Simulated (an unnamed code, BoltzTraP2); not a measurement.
# Carriers in Ga2O3, part 2 of 4

How do electrons and holes move in Ga2O3? Find the band edges, their curvature and the transport coefficients against doping.

unnamed code; DFT LDA, scalar-relativistic, plane waves, PAW.

So far. Step 2 (A first look on a coarse mesh): The cell starts stretched (-4.1 GPa), and the mesh shows a gap of 2.33 eV.

## Step 4: Band mesh and path

Transport needs the bands over the whole zone. They are solved at fixed density on 10×10×6 points, with empty bands.

File input.yaml:

```yaml
crystal:
  lattice:
    - [6.107, -1.51855, 0.0]
    - [6.107, 1.51855, 0.0]
    - [-1.385989, 0.0, 5.630009]
  atoms:
    - { symbol: Ga, position: [0.0904646247, 0.0904646247, 0.7949554215] }
    - { symbol: Ga, position: [0.9095353753, 0.9095353753, 0.2050445785] }
    - { symbol: Ga, position: [0.6584130684, 0.6584130684, 0.3147554363] }
    - { symbol: Ga, position: [0.3415869316, 0.3415869316, 0.6852445637] }
    - { symbol: O, position: [0.1632964214, 0.1632964214, 0.1099554205] }
    - { symbol: O, position: [0.8367035786, 0.8367035786, 0.8900445795] }
    - { symbol: O, position: [0.1736399172, 0.1736399172, 0.563839068] }
    - { symbol: O, position: [0.8263600828, 0.8263600828, 0.436160932] }
    - { symbol: O, position: [0.4959127561, 0.4959127561, 0.2569531168] }
    - { symbol: O, position: [0.5040872439, 0.5040872439, 0.7430468832] }
kpoints:
  mp_grid: { grid: [10, 10, 6] }
  band_path:
    path:
      - [[0.0, 0.0, 0.0], [-0.2663944, 0.2663944, 0.0]]
      - [[-0.7336056, -0.2663944, 0.0], [-0.5, -0.5, 0.0], [0.0, 0.0, 0.0], [-0.5, -0.5, 0.5], [-0.74186107, -0.25813893, 0.5]]
      - [[-0.25813893, 0.25813893, 0.5], [0.0, 0.0, 0.5], [0.0, 0.0, 0.0]]
      - [[-0.5, 0.0, 0.5], [0.0, 0.0, 0.0], [-0.5, 0.0, 0.0]]
    npoints: 8
hamiltonian:
  xc: lda
scf:
  occupations: { method: gaussian, width: 0.01 }
  n_extra_bands: 16
output:
  eigenvalues: true
  boltztrap: { nscf_kmesh: [10, 10, 6] }
checkpoint:
  read: start.run
  write: ck
  compress: false
  write_wavefunctions: false
  write_every: 100000
```

The run is started by

```bash
> dft run input.yaml --threads 4 --pin off --max-ram 10240MiB --backend cpu --events-out ev --progress --plain --runs-dir out
```

Numbers of over 12 decimals in the logs are rounded to 6 here.

The program printed:

```text
[...]
Crystal: 10 atoms, lattice volume = 104.423 Å³
Basis set: ecut = 420 eV, 2037 PW (Γ), FFT grids on a1−a2, a2, a3
Bands: 60, of which v1, the nominal top of the filled ones, is band 44 counted from 1 (43 counted from 0)
Symmetry: 4 space group operations
[...]
k-points: 172 of 600
[...]
SCF iter   1: F=—  HF=-18163.876773 eV  |F-HF|=—  |Δ(HF+E_count)|=         —  Δρ=7.30e-7  dr2=5.64e-10  ethr=3.72e-8  ⟨swp⟩=3.1  Hψ=67494  notcnv=0
eigensolver tolerance schedule: the retry pair's looser diagonalisation over-reported the residual by 57952.96 of it (diagonalisation noise at 2.27 of the residual, at the tolerance the schedule requests for it); recorded, not acted on — ethr = c·dr2/N_el stays at c = 1.0e-1
[...]
SCF iter   2: F=-18163.876773 eV  HF=-18163.876773 eV  |F-HF|=4.37e-11  |Δ(HF+E_count)|=   4.26e-8  Δρ=3.33e-7  dr2=1.33e-10  ethr=1.00e-12  ⟨swp⟩=5.3  Hψ=31735  notcnv=0
SCF 1 converged in 2 iterations: F = -18163.876773 eV  dr2 = 1.33e-10
[...]
NSCF: frozen V_eff on 76 k-points
[...]
SCF converged after 2 iterations
Free energy (F): -18163.876773 eV
[...]
Internal energy: -18163.876773 eV  (E = F + TS)
E sigma→0 (E₀):  -18163.876773 eV
Fermi energy:    9.002832 eV
[...]
--- Band table (eV; the first three rows and the last of 172) ---
  k-point 0: bands = [... 40 lower, 7.1585, 7.3523, 7.5395, 7.8164, 10.1668, 13.3983, 14.3955, 14.4611, ... 12 higher]
  k-point 1: bands = [... 40 lower, 7.1801, 7.2051, 7.4902, 7.5934, 10.6468, 13.5326, 14.3000, 14.5435, ... 12 higher]
  k-point 2: bands = [... 40 lower, 7.1830, 7.2667, 7.2864, 7.5477, 11.5917, 13.4030, 14.2636, 14.7076, ... 12 higher]
  k-point 171: bands = [... 40 lower, 7.1900, 7.2024, 7.2192, 7.8285, 12.9326, 13.0522, 13.9636, 14.2634, ... 12 higher]
```

Elapsed: 44 s, on 4 threads of Intel Xeon at 2.50GHz (Skylake/Cascade Lake), shared host; peak memory 0.99 GiB; 2.8 min of CPU time.

Electronic bands along the path, in eV, zero at the Fermi level of the run; v1 is the highest filled band, c1 the lowest empty one:

```csv
point,v4,v3,v2,v1,c1,c2,c3,c4
Γ,-1.84,-1.65,-1.46,-1.19,1.16,4.39,5.39,5.46
halfway,-2.25,-1.88,-1.81,-1.21,3.63,5.01,5.74,6.57
C,-2.03,-1.95,-1.66,-1.28,4.44,5.15,5.64,5.79
jump to C2,-2.03,-1.95,-1.66,-1.28,4.44,5.15,5.64,5.79
halfway,-2.05,-1.77,-1.64,-1.26,4.09,4.17,5.41,6.04
Y2,-1.86,-1.85,-1.60,-1.32,3.29,3.56,4.48,5.30
halfway,-1.87,-1.84,-1.76,-1.25,2.02,4.20,4.95,5.43
Γ,-1.84,-1.65,-1.46,-1.19,1.16,4.39,5.39,5.46
halfway,-1.88,-1.80,-1.71,-1.25,2.38,4.37,5.19,5.49
M2,-1.81,-1.80,-1.78,-1.17,3.93,4.05,4.96,5.26
halfway,-2.07,-2.01,-1.82,-1.30,5.01,5.12,5.85,6.15
D,-2.34,-2.06,-2.05,-1.81,5.60,5.69,6.33,6.75
jump to D2,-2.34,-2.06,-2.05,-1.81,5.60,5.69,6.33,6.75
halfway,-2.28,-2.01,-1.60,-1.56,4.58,4.73,6.60,6.82
A,-1.82,-1.81,-1.69,-1.48,3.52,3.64,5.43,5.90
halfway,-1.83,-1.75,-1.64,-1.44,2.10,4.58,5.22,5.61
Γ,-1.84,-1.65,-1.46,-1.19,1.16,4.39,5.39,5.46
jump to L2,-2.31,-2.23,-1.92,-1.82,5.58,5.63,6.51,6.70
halfway,-2.21,-2.01,-1.61,-1.46,3.88,5.19,6.05,6.66
Γ,-1.84,-1.65,-1.46,-1.19,1.16,4.39,5.39,5.46
halfway,-2.24,-1.92,-1.70,-1.21,3.48,4.97,5.65,6.67
V2,-1.95,-1.91,-1.64,-1.28,4.30,5.21,5.92,6.14
```

On this path the gap is indirect, 2.33 eV, with the valence top between M2 and D and the conduction bottom at Γ. The least direct gap is 2.35 eV.

## Step 5: Search between mesh points

An extremum need not lie on a mesh point. Small steps around each candidate give slope and curvature, and a Newton step moves towards the true extremum.

input.yaml, the sections that differ from step 4:

```yaml
kpoints:
  mp_grid: { grid: [10, 10, 6] }
output:
  eigenvalues: true
  eigenstates:
    kpoints:
      - [0.4, -0.5, -0.5]
      - [0.49039358, -0.40960642, -0.520514902]
      - [0.377522979, -0.477522979, -0.5]
      - [0.4, -0.5, -0.416666667]
      - [0.448024259, -0.420188433, -0.514506226]
      - [0.479811567, -0.451975741, -0.514506226]
      - [0.463917913, -0.436082087, -0.455580661]
      - [0.463917913, -0.436082087, -0.573431791]
      - [0.384106346, -0.484106346, -0.441074435]
      - [0.384106346, -0.484106346, -0.558925565]
      - [0.30960642, -0.59039358, -0.479485098]
      - [0.422477021, -0.522477021, -0.5]
      - [0.4, -0.5, -0.583333333]
      - [0.351975741, -0.579811567, -0.485493774]
      - [0.320188433, -0.548024259, -0.485493774]
      - [0.336082087, -0.563917913, -0.544419339]
      - [0.336082087, -0.563917913, -0.426568209]
      - [0.415893654, -0.515893654, -0.558925565]
      - [0.415893654, -0.515893654, -0.441074435]
# crystal, hamiltonian, scf, checkpoint: as in step 4
```

The program printed:

```text
[...]
Crystal: 10 atoms, lattice volume = 104.423 Å³
Basis set: ecut = 420 eV, 2037 PW (Γ), FFT grids on a1−a2, a2, a3
Bands: 60, of which v1, the nominal top of the filled ones, is band 44 counted from 1 (43 counted from 0)
Symmetry: 4 space group operations
[...]
k-points: 172 of 600
[...]
SCF iter   2: F=-18163.876773 eV  HF=-18163.876773 eV  |F-HF|=4.37e-11  |Δ(HF+E_count)|=   4.26e-8  Δρ=3.33e-7  dr2=1.33e-10  ethr=1.00e-12  ⟨swp⟩=5.3  Hψ=31735  notcnv=0
SCF 1 converged in 2 iterations: F = -18163.876773 eV  dr2 = 1.33e-10
[...]
SCF converged after 2 iterations
Free energy (F): -18163.876773 eV
[...]
Internal energy: -18163.876773 eV  (E = F + TS)
E sigma→0 (E₀):  -18163.876773 eV
Fermi energy:    9.002832 eV
[...]
--- Band table (eV; the first three rows and the last of 172) ---
  k-point 0: bands = [... 40 lower, 7.1585, 7.3523, 7.5395, 7.8164, 10.1668, 13.3983, 14.3955, 14.4611, ... 12 higher]
  k-point 1: bands = [... 40 lower, 7.1801, 7.2051, 7.4902, 7.5934, 10.6468, 13.5326, 14.3000, 14.5435, ... 12 higher]
  k-point 2: bands = [... 40 lower, 7.1830, 7.2667, 7.2864, 7.5477, 11.5917, 13.4030, 14.2636, 14.7076, ... 12 higher]
  k-point 171: bands = [... 40 lower, 7.1900, 7.2024, 7.2192, 7.8285, 12.9326, 13.0522, 13.9636, 14.2634, ... 12 higher]
```

The job ended after 25 s (4 threads; peak memory 0.99 GiB; 92 s of CPU time).

## Step 6: Locating the extrema

input.yaml, the sections that differ from step 5:

```yaml
output:
  eigenvalues: true
  eigenstates:
    kpoints:
      - [0.452685002, -0.456332088, -0.491411377]
      - [0.482816195, -0.426200895, -0.498249678]
      - [0.445192661, -0.448839748, -0.491411377]
      - [0.452685002, -0.456332088, -0.463633599]
      - [0.468693088, -0.429728232, -0.496246786]
      - [0.479288857, -0.440324002, -0.496246786]
      - [0.473990973, -0.435026117, -0.476604931]
      - [0.473990973, -0.435026117, -0.515888641]
      - [0.447387117, -0.451034204, -0.471769522]
      - [0.447387117, -0.451034204, -0.511053232]
      - [0.422553808, -0.486463281, -0.484573076]
      - [0.460177342, -0.463824429, -0.491411377]
      - [0.452685002, -0.456332088, -0.519189155]
      - [0.436676915, -0.482935944, -0.486575968]
      - [0.426081146, -0.472340175, -0.486575968]
      - [0.43137903, -0.477638059, -0.506217823]
      - [0.43137903, -0.477638059, -0.466934113]
      - [0.457982886, -0.461629973, -0.511053232]
      - [0.457982886, -0.461629973, -0.471769522]
# crystal, kpoints, hamiltonian, scf, checkpoint: as in step 5
```

The program printed:

```text
[...]
Crystal: 10 atoms, lattice volume = 104.423 Å³
Basis set: ecut = 420 eV, 2037 PW (Γ), FFT grids on a1−a2, a2, a3
Bands: 60, of which v1, the nominal top of the filled ones, is band 44 counted from 1 (43 counted from 0)
Symmetry: 4 space group operations
[...]
k-points: 172 of 600
[...]
--- Band table (eV; the first three rows and the last of 172) ---
  k-point 0: bands = [... 40 lower, 7.1585, 7.3523, 7.5395, 7.8164, 10.1668, 13.3983, 14.3955, 14.4611, ... 12 higher]
  k-point 1: bands = [... 40 lower, 7.1801, 7.2051, 7.4902, 7.5934, 10.6468, 13.5326, 14.3000, 14.5435, ... 12 higher]
  k-point 2: bands = [... 40 lower, 7.1830, 7.2667, 7.2864, 7.5477, 11.5917, 13.4030, 14.2636, 14.7076, ... 12 higher]
  k-point 171: bands = [... 40 lower, 7.1900, 7.2024, 7.2192, 7.8285, 12.9326, 13.0522, 13.9636, 14.2634, ... 12 higher]
[key lines of the parts left out:]
SCF converged after 2 iterations
Free energy (F): -18163.876773 eV
Fermi energy:    9.002832 eV
```

Elapsed: 24 s, on 4 threads; peak memory 0.99 GiB.

## Step 7: Curvature at the band edges

Central differences along 13 directions give the curvature at each extremum. Two step lengths are used, which the caption names.

input.yaml, the sections that differ from step 6:

```yaml
output:
  eigenvalues: true
  eigenstates:
    kpoints:
      - [0.0, 0.0, 0.0]
      - [0.007775674, 0.007775674, -0.001764696]
      - [-0.001933478, 0.001933478, 0.0]
      - [0.0, 0.0, 0.00716835]
      - [0.004131056, 0.006865407, -0.001247829]
      - [0.006865407, 0.004131056, -0.001247829]
      - [0.005498232, 0.005498232, 0.00382096]
      - [0.005498232, 0.005498232, -0.006316617]
      [... 151 more points cut here ...]
# crystal, kpoints, hamiltonian, scf, checkpoint: as in step 6
```

The program printed:

```text
[...]
Crystal: 10 atoms, lattice volume = 104.423 Å³
Basis set: ecut = 420 eV, 2037 PW (Γ), FFT grids on a1−a2, a2, a3
Bands: 60, of which v1, the nominal top of the filled ones, is band 44 counted from 1 (43 counted from 0)
Symmetry: 4 space group operations
[...]
k-points: 172 of 600
[...]
SCF iter   2: F=-18163.876773 eV  HF=-18163.876773 eV  |F-HF|=4.37e-11  |Δ(HF+E_count)|=   4.26e-8  Δρ=3.33e-7  dr2=1.33e-10  ethr=1.00e-12  ⟨swp⟩=5.3  Hψ=31735  notcnv=0
SCF 1 converged in 2 iterations: F = -18163.876773 eV  dr2 = 1.33e-10
[...]
SCF converged after 2 iterations
Free energy (F): -18163.876773 eV
[...]
Internal energy: -18163.876773 eV  (E = F + TS)
E sigma→0 (E₀):  -18163.876773 eV
Fermi energy:    9.002832 eV
[...]
--- Band table (eV; the first three rows and the last of 172) ---
  k-point 0: bands = [... 40 lower, 7.1585, 7.3523, 7.5395, 7.8164, 10.1668, 13.3983, 14.3955, 14.4611, ... 12 higher]
  k-point 1: bands = [... 40 lower, 7.1801, 7.2051, 7.4902, 7.5934, 10.6468, 13.5326, 14.3000, 14.5435, ... 12 higher]
  k-point 2: bands = [... 40 lower, 7.1830, 7.2667, 7.2864, 7.5477, 11.5917, 13.4030, 14.2636, 14.7076, ... 12 higher]
  k-point 171: bands = [... 40 lower, 7.1900, 7.2024, 7.2192, 7.8285, 12.9326, 13.0522, 13.9636, 14.2634, ... 12 higher]
```

Run time: 39 s. Hardware: 4 threads; peak memory 0.99 GiB; 2.5 min of CPU time.

Numbers from this step:

```yaml
gap: 2.325 eV
least_direct_gap_at_the_extrema: 2.350 eV
```

Principal masses from central differences at 0.008 and 0.03 1/Å; none where several bands meet, where no mass tensor could be fitted or where the gap at the point is too small for a parabola. Band extrema:

```csv
band,point,k1,k2,k3,valleys in the zone,degeneracy,E - E_VBM (eV),direct gap there (eV),m1 (m_e),m2 (m_e),m3 (m_e),DOS mass of one valley (m_e),conductivity mass (m_e),non-parabolicity (1/eV)
conduction,Γ,0,0,0,1,1,2.325,2.35,0.229,0.239,0.25,0.239,0.239,-
valence,"(-0.55,-0.45,0.5)",0.4528,-0.452,-0.4999,2,1,0,5.354,3.32,3.69,5.17,3.98,3.92,-
valence,Γ,0,0,0,1,1,-0.0258,2.35,-,-,-,-,-,-
```

Cartesian directions of the cell. Directional masses, by row:

```csv
band,point,branch from the edge,offset from the edge (eV),m along 100 (m_e),m along 010 (m_e),m along 001 (m_e),m along 110 (m_e),m along 101 (m_e),m along 011 (m_e),m along 111 (m_e)
conduction,Γ,1,0,0.238,0.25,0.23,0.244,0.237,0.24,0.242
valence,"(-0.55,-0.45,0.5)",1,0,3.24,3.62,5.15,3.56,3.91,4.28,3.9
valence,Γ,1,0,1.95,-,0.314,3.79,1.23,0.686,1.88
```

The refined gap is 2.325 eV, 3 meV under the value on the ground-state mesh, which misses an extremum.

[end of part 2 of 4]

[Launcher and loader lines and one remark on files are left out of these logs.]

[Logs are printed without paths, hosts, clocks, repeated set-up lines and the standing remarks that a program may print on its own settings, such as how far it seeks lower states.]

[Hosts, paths, dates, database ids (printed as entryN), source tags and the programs' standing remarks are cut or masked in the printed files.]
